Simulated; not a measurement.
# CdSe (F-43m): V_Se, q = +2

Aim: the structure, spin and electronic states of V_Se in CdSe (F-43m) with charge +2. The model is a cell of 54 host atoms with 1 Se taken out.

Calculated with an electronic-structure code; plane-wave PAW DFT, r2SCAN; relaxation and single points of a defect supercell at fixed charge in a uniform background.

## (1) The starting structure

The cell holds 53 atoms: 27 Cd and 26 Se. Its edges and angles: a = 13.013 Å, b = 13.013 Å, c = 13.013 Å, α = 60.0°, β = 60.0°, γ = 60.0°. It derives from CdSe (space group F-43m). Nearest the centre at fractional (0.417, 0.417, 0.417): Cd32 at 2.66 Å, Cd28 at 2.66 Å, Cd27 at 2.66 Å, Cd44 at 2.66 Å, Se24 at 4.34 Å, Se16 at 4.34 Å, Se10 at 4.34 Å, Se12 at 4.34 Å. The cell carries charge +2.

As a file:

```xyz
53
Lattice="0.0000 9.2014 9.2014 9.2014 0.0000 9.2014 9.2014 9.2014 0.0000" Properties=species:S:1:pos:R:3 pbc="T T T"
Cd    0.0000    0.0000    0.0000
Se    1.5336    1.5336    1.5336
Cd    3.0671    3.0671    0.0000
Se    4.6007    4.6007    1.5336
Cd    6.1343    6.1343    0.0000
Se    7.6678    7.6678    1.5336
Cd    3.0671    0.0000    3.0671
Se    4.6007    1.5336    4.6007
Cd    6.1343    3.0671    3.0671
Se    7.6678    4.6007    4.6007
Cd    9.2014    6.1343    3.0671
Se   10.7350    7.6678    4.6007
Cd    6.1343    0.0000    6.1343
Se    7.6678    1.5336    7.6678
Cd    9.2014    3.0671    6.1343
Se   10.7350    4.6007    7.6678
Cd   12.2685    6.1343    6.1343
Se   13.8021    7.6678    7.6678
Cd    0.0000    3.0671    3.0671
Se    1.5336    4.6007    4.6007
Cd    3.0671    6.1343    3.0671
Se    4.6007    7.6678    4.6007
Cd    6.1343    9.2014    3.0671
Se    7.6678   10.7350    4.6007
Cd    3.0671    3.0671    6.1343
Se    4.6007    4.6007    7.6678
Cd    6.1343    6.1343    6.1343
Cd    9.2014    9.2014    6.1343
Se   10.7350   10.7350    7.6678
Cd    6.1343    3.0671    9.2014
Se    7.6678    4.6007   10.7350
Cd    9.2014    6.1343    9.2014
Se   10.7350    7.6678   10.7350
Cd   12.2685    9.2014    9.2014
Se   13.8021   10.7350   10.7350
Cd    0.0000    6.1343    6.1343
Se    1.5336    7.6678    7.6678
Cd    3.0671    9.2014    6.1343
Se    4.6007   10.7350    7.6678
Cd    6.1343   12.2685    6.1343
Se    7.6678   13.8021    7.6678
Cd    3.0671    6.1343    9.2014
Se    4.6007    7.6678   10.7350
Cd    6.1343    9.2014    9.2014
Se    7.6678   10.7350   10.7350
Cd    9.2014   12.2685    9.2014
Se   10.7350   13.8021   10.7350
Cd    6.1343    6.1343   12.2685
Se    7.6678    7.6678   13.8021
Cd    9.2014    9.2014   12.2685
Se   10.7350   10.7350   13.8021
Cd   12.2685   12.2685   12.2685
Se   13.8021   13.8021   13.8021
```

The host's dielectric constants go in as inputs: 8.43 for the electrons alone, 12.20 with the ions, computed on the host (DFPT, PBEsol, on the r2SCAN cell), and a cell off the functional's own equilibrium shifts the ionic part.

The cell's shortest repeat is 13.0 Å.

## (2) Relaxing the atoms, r2SCAN

Each atom starts 0.05 Å or so off its site in a random direction: a symmetric start keeps its symmetry, and would miss off-centre moves and Jahn–Teller distortions. Forces are taken at one point at (¼, ¼, ¼). The cell holds 2 electrons fewer than the neutral one, with a uniform background that keeps it neutral on the whole.

Input file qp2.relax/input.yaml:

```yaml
crystal:
  lattice:
    - [0.0, 3.06713685, 3.06713685]
    - [3.06713685, 0.0, 3.06713685]
    - [3.06713685, 3.06713685, 0.0]
  atoms:
    - { symbol: Cd, position: [0.0, 0.0, 0.0] }
    - { symbol: Se, position: [0.25, 0.25, 0.25] }
  supercell: [3, 3, 3]
  defects: [{ vacancy: 27 }]
total_charge: 2
basis:
  ecutwfc: 500
  xc_grid: 2
hamiltonian:
  xc: r2scan
  pseudopotentials: { kind: paw, paw: { folder: soft_1 } }
kpoints:
  mp_grid: { grid: [1, 1, 1], shift: [0.25, 0.25, 0.25] }
scf:
  occupations: { method: fixed }
  max_iter: 60
output:
  forces: true
  charged_corrections: { epsilon: 8.43, static_epsilon: 12.2 }
relax:
  f_tol: 0.02
  max_steps: 80
  random_displacement: { amplitude: 0.05, seed: 796 }
checkpoint:
  write: "../qp2.relax.run"
  compress: false
  write_wavefunctions: true
  write_every: 100000
```

The run is started by

```console
> dft run input.yaml --threads 32 --pin off --max-ram 56524MiB --backend cuda --events-out ev --progress --plain --runs-dir out --max-vram 78GiB
```

Log:

```text
Engine: dft, aarch64-unknown-linux-gnu
[...]
Pseudopotential: Cd, paw, valence charge 20, recommended cutoff 500 eV (meta_gga), soft_1/Cd.paw
Pseudopotential: Se, paw, valence charge 16, recommended cutoff 500 eV (meta_gga), soft_1/Se.paw
Functional definition: r2SCAN
[...]
Crystal: 53 atoms, lattice volume = 1558.092 Å³
Basis set: ecut = 500 eV, 39597 PW (Γ), exchange–correlation on 192×192×192 points (8 copies of the dense FFT grid, shifted against one another)
Bands: 573, of which v1, the nominal top of the filled ones, is band 477 counted from 1 (476 counted from 0)
[...]
k-points: 1
[...]
Functional: x = r2scan, c = r2scan; τ floored in thin density (d = 2e-4 eV/Å³)
[...]
SCF 1 converged in 8 iterations: F = -365723.910882 eV  dr2 = 7.84e-6
[...]
relax step   1: F+E_penalty+E_count = -365723.91088183 eV  Δ(F+E_penalty+E_count) = +0.000e0 eV  max|allowed force component| = 9.293e-1 eV/Å  Δτ_max = 0.0000 Å  (8 SCF iters, dr2 threshold 1.00e-5 eV [...]
[...]
SCF iter   2: F=—  HF=-365724.893302 eV  |F-HF|=—  |Δ(HF+E_count)|=    3.89e0  Δρ=2.90e-3  dr2=6.24e-2  dr2_τ=1.80e-2  ethr=1.62e-4  ⟨swp⟩=4.0  Hψ=1170  notcnv=0  defer=94
[...]
SCF iter   6: F=-365724.925515 eV  HF=-365724.925517 eV  |F-HF|=1.74e-6  |Δ(HF+E_count)|=   8.60e-8  Δρ=4.21e-5  dr2=3.90e-5  dr2_τ=6.83e-7  ethr=5.66e-9  ⟨swp⟩=2.0  Hψ=1977  notcnv=0
[...]
relax step   6: F+E_penalty+E_count = -365725.66708465 eV  Δ(F+E_penalty+E_count) = -3.587e-7 eV  max|allowed force component| = 1.724e-2 eV/Å  Δτ_max = 0.0000 Å  (3 SCF iters, accepted)
[...]
SCF 7 converged in 2 iterations: F = -365725.667085 eV  dr2 = 3.84e-8
[...]
SCF converged after 2 iterations
[...]
--- Relaxed structure (6 steps of the walk, 6 accepted, 0 SCFs on fresh bases) ---
[...]
```

It took 8.2 s on 1 × NVIDIA GB200 with 32 threads of Arm Neoverse V2, shared host; peak memory 2.7 GiB.

Relaxation path:

```csv
step,energy less that of the first step (eV),largest force component (eV/Å)
1,0.0000,0.9293
2,-1.0146,0.4654
3,-1.5019,0.2649
4,-1.7261,0.0926
5,-1.7562,0.0173
6,-1.7562,0.0172
```

The atoms that moved most (Å, from the sites as typed, ahead of the random displacement, the mean shift of all atoms taken out):

```csv
atom,dx,dy,dz,length
Cd44,-0.352,0.368,0.366,0.627
Cd28,0.366,0.364,-0.354,0.626
Cd32,0.363,-0.356,0.365,0.626
Cd27,-0.360,-0.356,-0.356,0.619
Cd46,-0.009,0.072,-0.009,0.073
Cd50,-0.009,-0.008,0.071,0.072
Cd34,0.069,-0.011,-0.010,0.070
Cd15,-0.015,-0.063,0.023,0.068
```

The largest force component ends at 0.0172 eV/Å, within the tolerance of 0.02 eV/Å. The energy fell by 1.76 eV, counted from the randomly displaced start.

Neighbours of the ideal centre at the end:

```csv
atom,distance (Å)
Cd27,3.270
Cd44,3.282
Cd32,3.284
Cd28,3.286
Se43,4.348
Se39,4.351
Se31,4.353
Se24,4.353
Se10,4.355
Se16,4.355
Se26,4.357
Se12,4.359
Se22,4.360
Se33,4.364
Se29,4.367
Se45,4.368
```

## (3) Levels and charges at this geometry

The relaxed structure is kept and the sampling changed to a 2×2×2 shifted mesh. This run also reports how far each state near the gap is spread.

The sampling is now a 2×2×2 shifted mesh.

Input file qp2.point/input.yaml:

```yaml
crystal:
  checkpoint: "../qp2.relax.run"
  host: checkpoint
total_charge: 2
basis:
  ecutwfc: 500
  xc_grid: 2
hamiltonian:
  xc: r2scan
  pseudopotentials: { kind: paw, paw: { folder: soft_1 } }
kpoints:
  mp_grid: { grid: [2, 2, 2], shift: [0.5, 0.5, 0.5] }
scf:
  occupations: { method: fermi_dirac, width: 0.01 }
  max_iter: 60
output:
  forces: true
  eigenvalues: true
  charged_corrections:
    epsilon: 8.43
    static_epsilon: 12.2
    defect_position: [0.416667, 0.416667, 0.416667]
  eigenstates: { localisation: true }
  populations: true
  band_densities: [{ bands: [v1, v1] }, { bands: [c1, c1] }]
  write_density: true
  write_potential: true
  volumetric_format: npy
checkpoint:
  read: "../qp2.relax.run"
  write: "../qp2.point.run"
  compress: false
  write_wavefunctions: false
  write_every: 100000
```

Log:

```text
crystal.checkpoint: the structure is that of <dir>, a `relax` run, at its step 6: its result, under r2scan at a charge of 2 e; 53 atoms read, 0 with a starting moment; crystal.structure_sha256 for thi [...]
[...]
Crystal: 53 atoms, lattice volume = 1558.092 Å³
Basis set: ecut = 500 eV, 39597 PW (Γ), exchange–correlation on 192×192×192 points (8 copies of the dense FFT grid, shifted against one another)
Bands: 573, of which v1, the nominal top of the filled ones, is band 477 counted from 1 (476 counted from 0)
[...]
SCF iter   2: F=—  HF=-365727.682166 eV  |F-HF|=—  |Δ(HF+E_count)|=   9.28e-4  Δρ=7.87e-4  dr2=1.27e-2  dr2_τ=2.02e-4  ethr=5.35e-6  ⟨swp⟩=2.0  Hψ=2973  notcnv=0
[...]
SCF iter   6: F=—  HF=-365727.692474 eV  |F-HF|=—  |Δ(HF+E_count)|=   4.37e-6  Δρ=4.27e-6  dr2=4.23e-7  dr2_τ=1.10e-8  ethr=7.30e-10  ⟨swp⟩=2.0  Hψ=3768  notcnv=0
SCF iter   7: F=-365727.692474 eV  HF=-365727.692474 eV  |F-HF|=3.10e-8  |Δ(HF+E_count)|=   2.08e-7  Δρ=1.82e-6  dr2=8.76e-8  dr2_τ=2.39e-9  ethr=1.05e-11  ⟨swp⟩=11.0  Hψ=24888  notcnv=0
SCF 1 converged in 7 iterations: F = -365727.692474 eV  dr2 = 8.76e-8
[...]
SCF converged after 7 iterations
[...]
--- Löwdin populations: 53 sites ---
[...]
spilling = 0.004828 (of n_electrons = 954.000000)
--- Band densities, each state counted as filled ---
[...]
```

Elapsed: 6.9 s, on 1 × NVIDIA GB200 with 32 threads; peak memory 3.7 GiB.

Reading the cycles: dr2 is the Hartree energy of the density residual (eV), the measure of convergence; HF is the Harris–Foulkes estimate of the energy, which meets the free energy F at convergence.

Under r2SCAN at a 2×2×2 shifted mesh the largest force component on this structure is 0.05 eV/Å.

From eigenstates.tsv, first k-point; energies on the run's zero. The participation number counts the atoms that a state is spread over, of 53; bands count from 0.

```csv
spin,band,energy (eV),occupation,participation,largest share on,share
both,471,5.895,2.00,26.8,Se51,0.08
both,472,5.912,2.00,34.4,Se39,0.04
both,473,6.051,2.00,36.6,Se14,0.05
both,474,6.051,2.00,36.6,Se37,0.04
both,475,6.383,2.00,32.1,Se8,0.05
both,476,6.383,2.00,32.1,Se49,0.05
both,477,7.973,0.00,50.6,Cd27,0.04
both,478,9.077,0.00,41.0,Cd27,0.07
both,479,9.150,0.00,23.0,Cd27,0.11
both,480,9.411,0.00,37.9,Cd27,0.08
both,481,9.433,0.00,27.5,Cd44,0.10
```

Under r2SCAN at the first k-point of a 2×2×2 shifted mesh, the highest filled state is spread over 32 of 53 atoms, and the lowest empty one, 1.59 eV above it, is spread over 51 of 53 atoms.

From the caveats of place-levels on the r2SCAN run of this state at a 2×2×2 shifted mesh, each cut to its opening words:

- charge +2: it parts from the run at its places by a charge that spreads by about 3.3 Å along one vector (1.8 Å or more is wide), by its potential at epsilon 8.43, taken [...]
- charge +2: its alignment with the host at atomic sites is doubtful: the mean over the far sites moves by -0.0819 eV from their farther parts to their nearer, more than [...]
- charge +2: its displacements don't fall off away from the defect: farther atoms stand 0.022 Å off the host's places

## (4) What came out

```json
{
  "charge": "+2",
  "total moment": "none, the run has no spin polarisation",
  "energy gained in the first finished relaxation of this state as set up": "1.76 eV, from the randomly displaced start",
  "largest displacement from the ideal sites": "0.63 Å",
  "atoms nearest to the centre": "Cd 3.27, Cd 3.28, Cd 3.28, Cd 3.29, Se 4.35, Se 4.35, Se 4.35, Se 4.35, Se 4.36, Se 4.36, Se 4.36, Se 4.36, Se 4.36, Se 4.36 Å",
  "highest filled state at the first k-point": "spread over 32 of 53 atoms",
  "lowest empty state at the first k-point": "1.59 eV above it, spread over 51 of 53 atoms"
}
```

In words: At charge +2 the cell relaxes by 1.76 eV from its start (a figure that depends in part on that start) in its first finished relaxation; after the last one (r2SCAN) atoms stand up to 0.63 Å from the ideal sites; at the first k-point the highest filled state is spread over 32 of 53 atoms and the lowest empty one lies 1.59 eV above it. place-levels (r2SCAN) holds charge +2 at 0 μB, and puts (+2/+1) at 1.06 eV (with band filling) (no change of the lowest state) above the valence top, with a gap of 1.03 eV. The energy fell by 1.756 eV from the randomly displaced start; against the sites as typed, Cd44 ends farthest off, by 0.63 Å, once the mean shift is taken out. Against a neutral run at the same places, place-levels reads the difference in charge as wide (3.33 Å where it is widest against the cell, wide from 1.84 Å); the carrier so read can be that of either run. Limits: r2SCAN makes the gap too small and tends to spread out bound carriers; spin–orbit coupling, which can matter with heavy atoms, is left out.

[Logs are printed without paths, hosts, clocks, repeated set-up lines and the standing remarks that a program may print on its own settings, such as how far it seeks lower states.]

[Hosts, paths, dates, database ids (printed as entryN), source tags and the programs' standing remarks are cut or masked in the printed files.]

[A defect's name tells the site on which it was built; relaxed atoms can leave that site.]

[For some hosts the program warned that the k-mesh of the response run may be too coarse for force constants and the static dielectric constant; such warnings are not shown here.]
